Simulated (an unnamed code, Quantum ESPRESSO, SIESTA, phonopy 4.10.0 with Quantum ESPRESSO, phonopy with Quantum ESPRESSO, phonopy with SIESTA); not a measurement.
**Tc (P6_3/mmc): phonons from several programs**

How far do programs and bases agree on the phonons of Tc (P6_3/mmc)?

Program: Quantum ESPRESSO 7.5. Level of theory: DFT LDA, plane waves, GBRV ultrasoft pseudopotentials (first level). Results are calculated unless marked as measured.

Report form: the programs' logs are mostly left out.

### 1. Set-up

Symmetry: P6_3/mmc, No. 194, hexagonal system. The conventional cell has a = 2.740 Å, b = 2.740 Å, c = 4.398 Å, α = 90.00°, β = 90.00°, γ = 120.00°. Nearest to Tc lie 12 Tc at 2.71 to 2.74 Å.

### 2. A probe with smearing

A cheap run with smearing and empty bands tells whether the crystal has a gap, which sets the smearing width and the k meshes later on.

This step: DFT LDA, scalar-relativistic, plane waves, PAW (unnamed code).

input.yaml

```yaml
crystal:
  lattice:
    - [2.74, 0.0, 0.0]
    - [-1.37, 2.3729096064, 0.0]
    - [0.0, 0.0, 4.398]
  atoms:
    - { symbol: Tc, position: [0.3333333333, 0.6666666667, 0.25] }
    - { symbol: Tc, position: [0.6666666667, 0.3333333333, 0.75] }
kpoints:
  mp_grid: { grid: [9, 9, 4] }
hamiltonian:
  xc: lda
scf:
  occupations: { method: gaussian, width: 0.1 }
output:
  forces: true
  stress: true
  eigenvalues: true
```

The run is started by

```console
> dft run input.yaml --threads 4 --pin off --max-ram 9216MiB --backend cpu --events-out ev --progress --plain --runs-dir out
```

Wall time 1.2 s (4 threads of Intel Xeon at 2.70GHz, shared host); peak memory 0.32 GiB.

Worked out from the results:

```
pressure          : -11.85 GPa
volume per atom   : 14.30 Å³
gap on the k-mesh : 0 eV
```

No gap opens on this mesh, so smearing is kept; the start stands at -12 GPa.

### 3. The level's own cell, Quantum ESPRESSO LDA

A level has its own equilibrium cell, which is sought here; levels that aren't relaxed below take the first one's cell. Plane waves with GBRV ultrasoft potentials: the basis doesn't move with the atoms and converges with the cutoff.

This step: DFT LDA, plane waves, GBRV ultrasoft pseudopotentials (Quantum ESPRESSO 7.5).

relax.py

```python
import os
import numpy as np
from ase.io import read, write
from ase.calculators.espresso import Espresso, EspressoProfile
from ase.constraints import FixSymmetry
from ase.optimize import BFGS
from ase.filters import FrechetCellFilter

def calculator(label):
    return Espresso(profile=EspressoProfile(command='mpirun -n 4 pw.x -nk 4', pseudo_dir=os.path.abspath('pseudo')), directory=label,
                    pseudopotentials={'Tc': 'Tc.upf'}, kpts=(18, 18, 10),
                    input_data=dict(ecutwfc=54.0, ecutrho=324.0, occupations='smearing', smearing='fd', degauss=0.00735, conv_thr=1e-10,
                                    mixing_beta=0.7, electron_maxstep=200, tprnfor=True, tstress=True, disk_io='none'))

atoms = read('POSCAR')
atoms.set_constraint(FixSymmetry(atoms, symprec=1e-3))
atoms.calc = calculator('relax')
opt = BFGS(FrechetCellFilter(atoms), trajectory='relax.traj')
if not opt.run(fmax=0.002, steps=80):
    raise RuntimeError('relaxation not converged')
print('cell', atoms.cell.cellpar().round(4), 'volume per atom', round(atoms.get_volume() / len(atoms), 4))
```

POSCAR

```
Tc
 1.0000000000000000
     2.7400000000000002    0.0000000000000000    0.0000000000000000
    -1.3700000000000001    2.3729096063999999    0.0000000000000000
     0.0000000000000000    0.0000000000000000    4.3979999999999997
 Tc 
   2
Direct
  0.3333333333000000  0.6666666667000000  0.2500000000000000
  0.6666666667000000  0.3333333333000000  0.7500000000000000
```

The run is started by

```console
> python relax.py
```

Step by step:

```csv
step,energy less that of the first step (eV),volume (Å³)
1,0.0000,28.59
2,-0.0343,27.93
3,-0.0397,27.47
4,-0.0398,27.49
5,-0.0399,27.51
6,-0.0399,27.50
7,-0.0399,27.50
```

```csv
"conventional cell, symmetrised",before,after,change
a (Å),2.740,2.709,-1.1 %
b (Å),2.740,2.709,-1.1 %
c (Å),4.398,4.327,-1.6 %
volume (Å³/atom),14.30,13.75,-3.8 %
```

Final coordinates:

```xyz
2
Lattice="2.7089 0.0000 0.0000 -1.3545 2.3460 0.0000 0.0000 0.0000 4.3271" Properties=species:S:1:pos:R:3 pbc="T T T"
Tc    0.0000    1.5640    1.0818
Tc    1.3545    0.7820    3.2453
```

Numbers from this step:

| Property | Result |
| --- | --- |
| volume per atom | 13.75 Å³ |

The cutoff is raised for this step, since the stress converges more slowly than the forces and a low one would shrink the cell.

### 4. Displaced cells, Quantum ESPRESSO LDA (own cell)

Moving one atom of a 2×2×2 supercell by 0.02 Å and reading all forces gives a row of force constants; symmetry keeps the number of cells small.

forces.py

```python
import os
import numpy as np
from ase.io import read, write
from ase.calculators.espresso import Espresso, EspressoProfile
from glob import glob

def calculator(label):
    return Espresso(profile=EspressoProfile(command='mpirun -n 4 pw.x -nk 4', pseudo_dir=os.path.abspath('pseudo')), directory=label,
                    pseudopotentials={'Tc': 'Tc.upf'}, kpts=(8, 8, 4),
                    input_data=dict(ecutwfc=40.0, ecutrho=240.0, occupations='smearing', smearing='fd', degauss=0.00735, conv_thr=1e-10,
                                    mixing_beta=0.7, electron_maxstep=200, tprnfor=True, tstress=False, disk_io='none'))

forces = []
for name in sorted(glob('POSCAR-*')):
    atoms = read(name, format='vasp')
    atoms.calc = calculator(name.replace('POSCAR', 'disp'))
    forces.append(atoms.get_forces())
    print(name, 'energy', round(atoms.get_potential_energy(), 6), 'eV  largest force', round(float(abs(forces[-1]).max()), 5), 'eV/A', flush=True)
np.save('forces.npy', np.array(forces))
```

POSCAR

```
Tc
 1.0000000000000000
     2.7089184281867631    0.0000000000000000    0.0000000000000000
    -1.3544592140933813    2.3459921755895485    0.0000000000000000
     0.0000000000000000    0.0000000000000000    4.3270910999999987
 Tc 
   2
Direct
  0.3333333333333333  0.6666666666666666  0.2500000000000000
  0.6666666666666666  0.3333333333333333  0.7500000000000000
```

displace.py

```python
import phonopy
from ase.io import read
from phonopy.structure.atoms import PhonopyAtoms
from phonopy.interface.calculator import write_supercells_with_displacements

atoms = read('POSCAR')  # phonopy holds no masses for these elements
cell = PhonopyAtoms(symbols=atoms.get_chemical_symbols(), cell=atoms.cell[:], scaled_positions=atoms.get_scaled_positions(), masses=atoms.get_masses())
ph = phonopy.Phonopy(cell, supercell_matrix=[2, 2, 2], primitive_matrix='P')
ph.generate_displacements(distance=0.02)
write_supercells_with_displacements('vasp', ph.supercell, ph.supercells_with_displacements)
ph.save('phonopy_disp.yaml')
print(len(ph.supercells_with_displacements), 'displaced supercells of', len(ph.supercell), 'atoms')
```

The run is started by

```console
> python displace.py
> python forces.py
```

The largest force component is 0.16 eV/Å. The forces are taken at 40 Ry, well under the cutoff of the relaxation, so they carry a larger basis error.

### 5. From forces to phonons, Quantum ESPRESSO LDA (own cell)

Forces over shifts give the constants, symmetry fills in the rest, and the drift of the forces is removed so that the acoustic modes vanish at Γ. Only wavevectors that fit the supercell are exact.

phonons.py

```python
import numpy as np
import phonopy

ph = phonopy.load('phonopy_disp.yaml', produce_fc=False, is_nac=False)
f = np.load('forces.npy')
ph.forces = f - f.mean(axis=1, keepdims=True)
ph.produce_force_constants()
ph.symmetrize_force_constants()
ph.run_mesh([2, 2, 2], is_gamma_center=True)
for q, w, x in zip(ph.mesh.qpoints, ph.mesh.weights, ph.mesh.frequencies):
    print('q', np.round(q, 4), 'weight', w, 'THz', np.round(x, 3))
ph.run_mesh([15, 15, 15], is_gamma_center=True)
ph.run_thermal_properties(temperatures=[100, 300], cutoff_frequency=0.05)
for t, F, S, C in zip(*ph.thermal_properties.thermal_properties):
    print(f'T {t:.0f} K  F {F:.3f} kJ/mol  S {S:.3f} J/K/mol  Cv {C:.3f} J/K/mol')
```

The run is started by

```console
> python phonons.py
```

Numbers from this step:

| Property | Result |
| --- | --- |
| share of modes beyond 3i cm⁻¹ on the dense interpolated mesh | 0 |
| lowest frequency on the path | 0 cm⁻¹ |
| highest optical zone-centre mode (no LO-TO term) | 140.9 cm⁻¹ |
| lowest optical zone-centre mode | 113.3 cm⁻¹ |
| lowest mode on the q mesh (acoustic ones at the zone centre apart) | 104.9 cm⁻¹ |

No LO-TO term; unit eigenvectors of the mass-weighted matrix. Modes at Γ:

| mode | frequency (cm⁻¹) |
| --- | --- |
| 1 | 0.0 |
| 2 | 0.0 |
| 3 | 0.0 |
| 4 | 113.3 |
| 5 | 140.9 |
| 6 | 140.9 |

Displacements in mode 4 (113.3 cm⁻¹), the largest set to 1:
```
Tc1  0.00  0.00 -1.00
Tc2  0.00  0.00  1.00
```

Displacements in mode 6 (140.9 cm⁻¹), the largest set to 1:
```
Tc1 -1.00  0.00  0.00
Tc2  1.00  0.00  0.00
```

Frequencies (cm⁻¹) at each irreducible wavevector; negative means imaginary. Frequencies by wavevector:

```
q (fractions)  star  mode 1  mode 2  mode 3  mode 4  mode 5  mode 6
        0 0 0     1       0       0       0   113.3   140.9   140.9
     -0.5 0 0     3   127.3   138.2   163.1     209   243.3   246.1
     0 0 -0.5     1   104.9   104.9   104.9   104.9   217.4   217.4
  -0.5 0 -0.5     3   132.5   132.5   148.5   148.5   227.1   227.1
```

Phonopy, no LO-TO term. The phonon branches at the labelled points (cm⁻¹):

```
    point  branch 1  branch 2  branch 3  branch 4  branch 5  branch 6
        Γ         0         0         0       113       141       141
  halfway        89        95       154       168       169       204
        M       127       138       163       209       243       246
  halfway       148       166       183       202       236       237
        K       181       181       207       213       213       218
  halfway       105       118       163       177       183       211
        Γ         0         0         0       113       141       141
  halfway        59        59       132       132       149       177
        A       105       105       105       105       217       217
  halfway       129       129       154       154       200       200
        L       132       132       148       148       227       227
  halfway       122       122       170       170       221       221
        H       114       114       194       194       208       208
  halfway       136       136       156       156       201       201
        A       105       105       105       105       217       217
jump to L       132       132       148       148       227       227
  halfway       121       141       158       180       236       237
        M       127       138       163       209       243       246
jump to H       114       114       194       194       208       208
  halfway       149       149       200       208       212       212
        K       181       181       207       213       213       218
```

The lowest mode on the 2×2×2 mesh, acoustic ones at Γ apart, lies at 105 cm⁻¹.

### 6. Relaxing the cell, SIESTA LDA DZP

A level has its own equilibrium cell, which is sought here; levels that aren't relaxed below take the first one's cell. Strictly confined atomic orbitals (DZP) keep the basis small; forces then carry an error of the basis and a ripple from the real-space grid.

This step: DFT LDA, numerical atomic orbitals (DZP), PseudoDojo norm-conserving pseudopotentials converted to PSML (SIESTA 5.4.2).

relax.py

```python
import os
import numpy as np
from ase.io import read, write
from ase.units import Rydberg
from ase.calculators.siesta import Siesta
from ase.calculators.siesta.parameters import Species
from ase.constraints import FixSymmetry
from ase.optimize import BFGS
from ase.filters import FrechetCellFilter

def calculator(label):
    return Siesta(label='siesta', directory=label, command='mpirun -n 4 siesta < PREFIX.fdf > PREFIX.out', xc='PW92', basis_set='DZP',
                  energy_shift=0.005 * Rydberg, mesh_cutoff=800 * Rydberg, spin='non-polarized', pseudo_path=os.path.abspath('pseudo'), symlink_pseudos=True,
                  species=[Species(symbol=e, basis_set='DZP', pseudopotential=e + '.psml') for e in ['Tc']],
                  fdf_arguments={'kgrid.MonkhorstPack': ['18 0 0 0.0', '0 18 0 0.0', '0 0 10 0.0'], 'SCF.DM.Tolerance': 1e-6, 'MaxSCFIterations': 200, 'SCF.MustConverge': True,
                                 'ElectronicTemperature': '0.1 eV', 'SCF.Mixer.Weight': 0.2, 'SCF.Mixer.History': 8, 'Diag.ParallelOverK': True,
                                 'Grid.CellSampling': ['0.5 0.5 0.0', '0.5 0.0 0.5', '0.0 0.5 0.5']})

atoms = read('POSCAR')
atoms.set_constraint(FixSymmetry(atoms, symprec=1e-3))
atoms.calc = calculator('relax')
opt = BFGS(FrechetCellFilter(atoms), trajectory='relax.traj')
if not opt.run(fmax=0.002, steps=80):
    raise RuntimeError('relaxation not converged')
print('cell', atoms.cell.cellpar().round(4), 'volume per atom', round(atoms.get_volume() / len(atoms), 4))
```

POSCAR is that of step 4.

The run is started by

```console
> python relax.py
```

Hardware: 4 MPI ranks.

Relaxation path:

| step | energy less that of the first step (eV) | largest force (eV/Å) | volume (Å³) |
| --- | --- | --- | --- |
| 1 | 0.0000 | 0.0005 | 27.50 |
| 2 | -0.0044 | 0.0005 | 27.73 |
| 3 | -0.0050 | 0.0008 | 27.85 |
| 4 | -0.0050 | 0.0008 | 27.85 |
| 5 | -0.0050 | 0.0008 | 27.85 |

```
conventional cell, symmetrised  before  after  change
                         a (Å)   2.709  2.719  +0.4 %
                         b (Å)   2.709  2.719  +0.4 %
                         c (Å)   4.327  4.351  +0.6 %
              volume (Å³/atom)   13.75  13.93  +1.3 %
```

The relaxed structure:

```xyz
2
Lattice="2.7185 0.0000 0.0000 -1.3593 2.3543 0.0000 0.0000 0.0000 4.3515" Properties=species:S:1:pos:R:3 pbc="T T T"
Tc    0.0000    1.5695    1.0879
Tc    1.3593    0.7848    3.2636
```

Worked out from the results:

```
volume per atom : 13.93 Å³
```

Its volume is 1.3 % above that of the first level.

### 7. Displaced cells, SIESTA LDA DZP (own cell)

forces.py

```python
import os
import numpy as np
from ase.io import read, write
from ase.units import Rydberg
from ase.calculators.siesta import Siesta
from ase.calculators.siesta.parameters import Species
from glob import glob

def calculator(label):
    return Siesta(label='siesta', directory=label, command='mpirun -n 4 siesta < PREFIX.fdf > PREFIX.out', xc='PW92', basis_set='DZP',
                  energy_shift=0.005 * Rydberg, mesh_cutoff=800 * Rydberg, spin='non-polarized', pseudo_path=os.path.abspath('pseudo'), symlink_pseudos=True,
                  species=[Species(symbol=e, basis_set='DZP', pseudopotential=e + '.psml') for e in ['Tc']],
                  fdf_arguments={'kgrid.MonkhorstPack': ['8 0 0 0.0', '0 8 0 0.0', '0 0 4 0.0'], 'SCF.DM.Tolerance': 1e-6, 'MaxSCFIterations': 200, 'SCF.MustConverge': True,
                                 'ElectronicTemperature': '0.1 eV', 'SCF.Mixer.Weight': 0.2, 'SCF.Mixer.History': 8, 'Diag.ParallelOverK': True,
                                 'Grid.CellSampling': ['0.5 0.5 0.0', '0.5 0.0 0.5', '0.0 0.5 0.5']})

forces = []
for name in sorted(glob('POSCAR-*')):
    atoms = read(name, format='vasp')
    atoms.calc = calculator(name.replace('POSCAR', 'disp'))
    forces.append(atoms.get_forces())
    print(name, 'energy', round(atoms.get_potential_energy(), 6), 'eV  largest force', round(float(abs(forces[-1]).max()), 5), 'eV/A', flush=True)
np.save('forces.npy', np.array(forces))
```

POSCAR

```
Tc
 1.0000000000000000
     2.7185264443066357    0.0000000000000000    0.0000000000000000
    -1.3592632221533179    2.3543129616293283    0.0000000000000000
     0.0000000000000000    0.0000000000000000    4.3514690000000007
 Tc 
   2
Direct
  0.3333333333333334  0.6666666666666667  0.2500000000000000
  0.6666666666666666  0.3333333333333334  0.7499999999999999
```

displace.py is that of step 4.

The run is started by

```console
> python displace.py
> python forces.py
```

Worked out from the results:

```
net force left over, by displaced cell : 6.60e-4 eV/Å
```

The largest force component is 0.19 eV/Å.

(Part 1 of 2 ends here.)

[Host names and launcher messages were left out of these logs when they were recorded.]

[Logs are printed without paths, hosts, clocks, repeated set-up lines and the standing remarks that a program may print on its own settings, such as how far it seeks lower states.]

[Hosts, paths, dates, database ids (printed as entryN), source tags and the programs' standing remarks are cut or masked in the printed files.]
